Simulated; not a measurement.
# The substitutional impurity Sc_Mg in MgF2 (P4_2/mnm) at charge −1, part 2 of 2

How does the lattice of MgF2 (P4_2/mnm) respond to Sc_Mg at charge −1, and which states lie at the filling edge? The model is a cell of 72 host atoms with 1 Mg taken out and 1 Sc put in.

Plane-wave PAW DFT, PBEsol; relaxation and single points of a defect supercell at fixed charge in a uniform background.

So far: The structure; Relaxation, PBEsol.

**3. Single point**

Level of this step: plane-wave PAW DFT, PBEsol; single point of a charged defect supercell on the structure relaxed with PBEsol; PAW set soft_1.

Defect states can disperse in a cell of this size, so the energy is taken again at a 2×2×2 shifted mesh, on the relaxed structure. This run also reports how far each state near the gap is spread, and the spin density at the nuclei.

The sampling is now a 2×2×2 shifted mesh.

Input file qm1_M2.point/input.yaml:

```yaml
crystal:
  checkpoint: "../qm1_M2.relax.run"
  host: checkpoint
total_charge: -1
basis:
  ecutwfc: 420
  xc_grid: 2
hamiltonian:
  xc: pbesol
  pseudopotentials: { kind: paw, paw: { folder: soft_1 }, xc_functional: pbe }
kpoints:
  mp_grid: { grid: [2, 2, 2], shift: [0.5, 0.5, 0.5] }
magnetization:
  spin_polarized: true
  initial_magnetization: 2
  spin_locking: { lock_magnetization: hard }
scf:
  occupations: { method: fermi_dirac, width: 0.01 }
  max_iter: 100
output:
  forces: true
  eigenvalues: true
  charged_corrections:
    epsilon: [2.03, 2.03, 2.06]
    static_epsilon: [5.73, 5.73, 4.84]
    defect_position: [0.5, 0.5, 0.666667]
  eigenstates: { localisation: true }
  populations: true
  efg: {}
  band_densities: [{ bands: [v1, v1] }, { bands: [c1, c1] }]
  write_density: true
  write_potential: true
  volumetric_format: npy
checkpoint:
  read: "../qm1_M2.relax.run"
  write: "../qm1_M2.point.run"
  compress: false
  write_wavefunctions: false
  write_every: 100000
```

Started as:

```
$ dft run input.yaml --threads 4 --pin off --max-ram 15073MiB --backend cpu --events-out ev --progress --plain --runs-dir out
```

Numbers of over 12 decimals in the logs are rounded to 6 here.

The log of the run:

```text
[...]
crystal.checkpoint: the structure is that of <dir>, a `relax` run, at its step 5: its result, under pbesol at a charge of -1 e; 72 atoms read, 1 with a starting moment; crystal.structure_sha256 for this input is
[...]
Crystal: 72 atoms, lattice volume = 791.292 Å³
Basis set: ecut = 420 eV, 15483 PW (Γ), exchange–correlation on 128×128×128 points (8 copies of the dense FFT grid, shifted against one another)
Bands: 362, of which v1, the nominal top of the filled ones, is band 289 counted from 1 (288 counted from 0)
Symmetry: 1 space group operations
[...]
k-points: 4 of 8 (time reversal used)
[...]
Starting moments: Σ|m| = 2 μB on 1 of 72 sites; this step starts from the density that it was given
[...]
SCF iter   6: F=-84618.925314 eV  HF=-84618.925314 eV  |F-HF|=1.14e-9  |Δ(HF+E_count)|=   2.63e-8  Δρ=6.84e-7 (↑6.84e-7 ↓5.86e-7)  dr2=6.93e-9  dr2_m=7.93e-10  M=2.000 μB ∫|m|=2.046 μB  ethr=1.73e-11  ⟨swp⟩=9.5  Hψ=17360  notcnv=0
SCF 1 converged in 6 iterations: F = -84618.925314 eV  dr2 = 6.93e-9
[...]
SCF converged after 6 iterations
Stability checked in part: among states of this total moment the steps that led to this state did not find it unstable. No probe was made; neither looks for a lower state of another moment (fixed_total_moment; see scf.lower_state_search)
Magnetization: 2.0000 μB (290.0000 up, 288.0000 down)
Absolute magnetization: 2.0418 μB (∫|ρ↑−ρ↓|, with the PAW one-centre terms)
[...]
Per-site moments (μB) at R_I (Å): [(0.00377191, 0.820195), (0.00379825, 0.816538), (0.00247103, 0.822493), [... 69 left out ...]
Free energy (F): -84618.925314 eV
[...]
Internal energy: -84618.925314 eV  (E = F + TS)
E sigma→0 (E₀):  -84618.925314 eV
Fermi energy:    9.897750 (↑ 10.153379, ↓ 6.032024) eV
[...]
--- Forces (eV/Å), atoms counted from 1 ---
  atom   1  Mg     0.00406686     0.00225072    -0.00125124
  atom   2  Mg    -0.00353505     0.00283630    -0.00061863
  [... 12 atoms left out ...]
  atom  15  F     -0.00466291    -0.00317522     0.00282305
  [... 12 atoms left out ...]
  atom  28  F      0.01004142    -0.00908994    -0.00129323
  [... 5 atoms left out ...]
  atom  34  F      0.00800535    -0.00778455     0.00130871
  atom  35  F     -0.00442043    -0.00214519    -0.00252151
  [... 12 atoms left out ...]
  atom  48  F     -0.01002747     0.00885235    -0.00152318
  [... 5 atoms left out ...]
  atom  54  F     -0.01118174     0.01163168     0.00288729
  [... 1 atom left out ...]
  atom  56  Mg     0.00161263    -0.00068013     0.00225720
  [... 5 atoms left out ...]
  atom  62  Mg     0.00653930    -0.00162246    -0.00093979
  [... 5 atoms left out ...]
  atom  68  Sc     0.00193767     0.00065291     0.00010163
  [... 2 atoms left out ...]
  atom  71  F      0.00561912     0.00423552    -0.00218293
  [... 1 atom left out ...]
  max |Σ_I F_I| component: 3.47e-6 eV/Å
--- PAW observables at the nuclei: V_zz in 10²¹ V/m², potentials from the cell's mean, atoms counted from 1 ---
  [... 28 lines on atoms farther from the defect left out ...]
  atom  15  F  V_zz =    -4.254814   η = 0.0957   by run symmetry: allowed
            electrostatic potential = -735.357072 V   contact ρ = 3115.360124 e/Å³   contact ρ_s (e/Å³): all electrons +0.422060, valence +0.427939
  [... 24 lines on atoms farther from the defect left out ...]
  atom  28  F  V_zz =    -3.715687   η = 0.7199   by run symmetry: allowed
[...]
atom  34  F  V_zz =    -3.714995   η = 0.7218   by run symmetry: allowed
[...]
atom  35  F  V_zz =    -4.856554   η = 0.3287   by run symmetry: allowed
[...]
atom  48  F  V_zz =    -3.714861   η = 0.7224   by run symmetry: allowed
[...]
atom  54  F  V_zz =    -3.716932   η = 0.7204   by run symmetry: allowed
[...]
atom  56  Mg V_zz =    -0.402453   η = 0.9369   by run symmetry: allowed
[...]
atom  62  Mg V_zz =    -0.403162   η = 0.9431   by run symmetry: allowed
[...]
atom  68  Sc V_zz =    +2.970124   η = 0.3446   by run symmetry: allowed
[...]
atom  71  F  V_zz =    -4.256311   η = 0.0958   by run symmetry: allowed
[...]
F Makov-Payne    = n/a  (the rows are of the electrons' constant alone; dft place-levels tells what screens the charge)
[...]
--- Band table (eV; the first three rows and the last of 8) ---
[...]
[... further k-points left out ...]
--- Löwdin populations: 72 sites ---
  site symbol       q [e]    m [muB]
     0     Mg      8.3768     0.0320
     1     Mg      8.3771     0.0329
  [... 12 atoms left out ...]
    14      F      7.6542     0.0002
  [... 12 atoms left out ...]
    27      F      7.6839     0.0097
  [... 5 atoms left out ...]
    33      F      7.6839     0.0097
    34      F      7.7773     0.0060
  [... 12 atoms left out ...]
    47      F      7.6838     0.0097
  [... 5 atoms left out ...]
    53      F      7.6839     0.0097
  [... 1 atom left out ...]
    55     Mg      8.3688     0.0275
  [... 5 atoms left out ...]
    61     Mg      8.3688     0.0274
  [... 5 atoms left out ...]
    67     Sc     10.1055     0.9904
  [... 2 atoms left out ...]
    70      F      7.6542     0.0002
  [... 1 atom left out ...]
  spilling = 0.004258 (of n_electrons = 578.000000)
--- Band densities, each state counted as filled ---
  window                                       electrons  max residual (eV)  cut levels
  bands: [v1, v1]                    1.000000 + 1.000000             1.4e-4           0
  bands: [c1, c1]                    1.000000 + 1.000000             2.7e-4           0
```

Elapsed: 3.2 min, on 4 threads of Arm Neoverse V1, shared host; peak memory 5.4 GiB.

Under PBEsol at a 2×2×2 shifted mesh the largest force component on this structure is 0.01 eV/Å.

States next to the filling edge at the first k-point, on the run's own zero (eigenstates.tsv). The participation number counts the atoms that a state is spread over, of 72; bands count from 0.

```tsv
spin	band	energy (eV)	occupation	participation	largest share on	share
down	282	1.949	1.00	34.5	F69	0.05
down	283	1.957	1.00	33.4	F33	0.05
down	284	1.996	1.00	23.3	F9	0.10
down	285	2.020	1.00	38.8	F65	0.05
down	286	2.038	1.00	27.4	F47	0.06
down	287	2.228	1.00	44.5	F60	0.03
down	288	9.835	0.00	70.5	F33	0.02
down	289	10.761	0.00	1.7	Sc68	0.76
down	290	10.941	0.00	1.7	Sc68	0.76
down	291	11.054	0.00	55.8	Sc68	0.03
down	292	11.082	0.00	55.6	Sc68	0.03
up	284	1.987	1.00	23.4	F9	0.10
up	285	2.011	1.00	38.4	F65	0.05
up	286	2.029	1.00	27.2	F47	0.06
up	287	2.220	1.00	44.4	F60	0.03
up	288	9.651	1.00	14.1	Sc68	0.25
up	289	9.960	1.00	3.8	Sc68	0.51
up	290	10.353	0.00	1.7	Sc68	0.77
up	291	10.463	0.00	1.6	Sc68	0.78
up	292	10.964	0.00	55.9	F33	0.03
up	293	11.007	0.00	55.5	F3	0.03
up	294	11.098	0.00	68.1	Sc68	0.02
```

Under PBEsol at the first k-point of a 2×2×2 shifted mesh, the highest filled state is spin up, spread over 4 of 72 atoms, and the lowest empty one, 0.12 eV below it, is spin down, spread over 70 of 72 atoms.

Löwdin populations of the atoms near the centre, and their excess over far atoms of the same element, which can also hold differences between inequivalent host sites (the log counts sites from 0):

```tsv
atom	distance from the centre (Å)	electrons	excess
Sc68	0.01	10.105	-
F71	2.06	7.654	-0.126
F15	2.07	7.654	-0.126
F34	2.15	7.684	-0.096
F54	2.15	7.684	-0.096
F28	2.15	7.684	-0.096
F48	2.16	7.684	-0.096
Mg56	3.11	8.369	-0.008
```

The largest moments in the atoms' spheres: Sc68 0.53, F34 0.01, F48 0.01, F28 0.01, F54 0.01, F35 0.00 μB.

Contact couplings A = (2/3) μ0 ge μB gN μN ρs / (2S h), for each element's most abundant magnetic isotope:

```tsv
atom	isotope	distance from the centre (Å)	contact spin density (e/Å³)	A (MHz)
F35	19F	3.52	0.596	185.8
F33	19F	3.52	0.595	185.6
F51	19F	3.52	0.594	185.3
F53	19F	3.53	0.593	185.0
F36	19F	5.49	0.521	162.4
F30	19F	5.49	0.521	162.4
F52	19F	5.50	0.520	162.1
F46	19F	5.50	0.520	161.9
F17	19F	4.59	0.513	159.8
F69	19F	4.59	0.512	159.5
```

Spin density in the ab plane at fractional z = 0.667, through the centre, with atoms of Mg and F and Sc within 0.45 Å of it.

Ten even steps from '_' (-0.01 e/Å³) to '@' (0.53 e/Å³), each cell a mean:
```
____________________________________________________
____________________________________________________
____________________________________________________
____________________________________________________
____________________________________________________
____________________________________________________
____________________________________________________
____________________________________________________
____________________......__________________________
____________________::----__________________________
__________________..::##@@::________________________
____________________..==%%##--______________________
________________________::##@@==..__________________
__________________________--##==..__________________
__________________________..::....__________________
____________________________________________________
____________________________________________________
____________________________________________________
____________________________________________________
____________________________________________________
____________________________________________________
____________________________________________________
____________________________________________________
____________________________________________________
```
Columns run along a (9.3 Å), rows up along b (9.3 Å). Atoms in or near the plane, at fractional coordinates: Mg at (0.00, 0.00), F at (0.34, 0.34), F at (0.15, 0.15), Mg at (0.00, 0.50), F at (0.35, 0.85), F at (0.15, 0.65), Mg at (0.50, 0.00), F at (0.85, 0.35), F at (0.65, 0.15), Sc at (0.50, 0.50), F at (0.85, 0.85), F at (0.66, 0.66).

Valence density in the ab plane at fractional z = 0.667, through the centre, with atoms of Mg and F and Sc within 0.45 Å of it. It is the smooth field of the valence electrons, not physical close to the nuclei.

Ten steps, logarithmic in the rise over the least value, from '_' (0 e/Å³) to '@' (23 e/Å³), each cell a mean:
```
@@**..____________....--%%%%**..____________....--##
--..__________..----::..::--..__________..------..::
____________..--**##++::..____________..--**##++--..
____________..==##%%**--..____________..==##%%**--..
____________..--++**++::______________..--++**++::__
______......__..::--::__________..........::::::____
____::====--..________________::==++==::____________
__..==##%%++::______________..==##%%**--____________
__..==##%%**::______________..==##%%**--____________
....--++++==..________::----::::==++==..____________
##==..::::..________..==****++::......__________::**
@@##::______________..++####**--..______________==%%
@@**..____________....==**##**--..__________....--##
==::__________..----::--==++==::________..------..--
____________..--****++::......________..--**##++::..
____________..++##%%**::______________..==##%%**--__
____________..==**##++::______________..--****++::__
______..........----::__________......__..::--::____
____::====--..________________::====--..____________
__..==####++::______________..==####**::____________
__..++##%%**::______________..==##%%**::____________
....--++++==..____________....--++++==..____________
**==..::::..__________..++**==..::::..__________..++
@@##::________________==@@@@##..________________==@@
```
Columns run along a (9.3 Å), rows up along b (9.3 Å). Atoms in or near the plane, at fractional coordinates: Mg at (0.00, 0.00), F at (0.34, 0.34), F at (0.15, 0.15), Mg at (0.00, 0.50), F at (0.35, 0.85), F at (0.15, 0.65), Mg at (0.50, 0.00), F at (0.85, 0.35), F at (0.65, 0.15), Sc at (0.50, 0.50), F at (0.85, 0.85), F at (0.66, 0.66).

Electrostatic potential energy in the ab plane at fractional z = 0.667, through the centre, with atoms of Mg and F and Sc within 0.45 Å of it. With pseudopotentials it is smooth inside the atoms' cores, unlike the true potential.

Values in eV, 13 rows by 16 columns, each cell a mean:
```
-35  -5   8  10  10   6   1 -27 -35  -5   8  10  10   6   1 -27
  4   7   9  10   0 -32 -19   5   4   7   9  10   0 -32 -21   5
 10  10   9   8   2 -20  -8  10  10  10   9   8   3 -19  -8  10
 11   6 -10   0   8   9  10  10  10   6 -13  -4   7   9  10  11
  7  -9 -38 -17   9  10   9   7   5  -6 -37 -20   9   9   9   7
-25  -2  -2   7  11   9   2 -18 -25  -6   0   7  10   9   4 -17
-50 -12   7  10  11   8  -5 -39 -45 -16   6  10  11   9   0 -42
-11   3   9  10   7  -9  -5 -10 -13   1   9  10   7 -11  -6  -6
  9   9   9   9  -7 -38 -19   7   8   9  10   9  -3 -36 -22   9
 11  10   7   7   6  -2   6  11  11  10   7   7   7   1   6  11
 10  -4 -32 -11   8   9  10  10  10  -4 -32 -13   8   9  10  10
 -1  -5 -25  -5  10   9   7   1  -1  -4 -23  -5  10   9   7   1
-45  -9   7  10  11   9   0 -37 -45 -10   7  10  11   9   1 -37
```
Columns run along a (9.3 Å; values clipped at the 3rd and 97th percentile), rows up along b (9.3 Å). Atoms in or near the plane, at fractional coordinates: Mg at (0.00, 0.00), F at (0.34, 0.34), F at (0.15, 0.15), Mg at (0.00, 0.50), F at (0.35, 0.85), F at (0.15, 0.65), Mg at (0.50, 0.00), F at (0.85, 0.35), F at (0.65, 0.15), Sc at (0.50, 0.50), F at (0.85, 0.85), F at (0.66, 0.66).

From the caveats of place-levels on the PBEsol run of this state at a 2×2×2 shifted mesh, each cut to its opening words:

- charge −1 (2 μB): it parts from the run at its places by a charge that spreads by about 3.6 Å along one vector (1.6 Å or more is wide), by its potential at epsilon [2.03, 2.03, [...]
- charge −1 (2 μB): a band-filling correction moves a carrier to the host's band edge, which changes its energy by -0.935 eV
- charge −1 (2 μB): its moments are held at its close (magnetization.spin_locking), by a field of 0.063 eV a Bohr magneton, and its energy and levels are of the state that this [...]

**4. Results**

| Property | Result |
| --- | --- |
| charge | −1 |
| total moment | 2.00 μB, locked in the input |
| energy gained in the first finished relaxation of this state as set up | 1.39 eV, from the randomly displaced start |
| largest displacement from the ideal sites | 0.17 Å |
| neighbours of Sc68 | F 2.06, F 2.06, F 2.15, F 2.15, F 2.15, F 2.15 Å |
| move of Sc68 off its site | 0.00 Å |
| highest filled state at the first k-point | spin up, spread over 4 of 72 atoms |
| lowest empty state at the first k-point | 0.12 eV below it, spin down, spread over 70 of 72 atoms |

At charge −1 the cell relaxes by 1.39 eV from its start (a figure that depends in part on that start) in its first finished relaxation; after the last one (PBEsol) atoms stand up to 0.17 Å from the ideal sites; at the first k-point the highest filled state is spread over 4 of 72 atoms and the lowest empty one lies 0.12 eV below it. place-levels (PBEsol) holds charge −1 at 2 μB (lowest) and 0 μB (0.02 eV over the lowest), and puts (0/−1) at 6.89 eV (with band filling) above the valence top, with a gap of 6.89 eV. The energy fell by 1.394 eV from the randomly displaced start; against the sites as typed, F48 ends farthest off, by 0.17 Å, once the mean shift is taken out. Against a neutral run at the same places, place-levels reads the difference in charge as wide (3.57 Å where it is widest against the cell, wide from 1.61 Å); the carrier so read can be that of either run. Under PBEsol at a 2×2×2 shifted mesh, the place-levels run that reads this state adds a band-filling term of -0.94 eV, which it does where it finds carriers beyond a band edge of the host. What this leaves open: PBEsol makes the gap too small and tends to spread out bound carriers.

[Logs are printed without paths, hosts, clocks, repeated set-up lines and the standing remarks that a program may print on its own settings, such as how far it seeks lower states.]

[Hosts, paths, dates, database ids (printed as entryN), source tags and the programs' standing remarks are cut or masked in the printed files.]

[A defect's name tells the site on which it was built; relaxed atoms can leave that site.]

[For some hosts the program warned that the k-mesh of the response run may be too coarse for force constants and the static dielectric constant; such warnings are not shown here.]
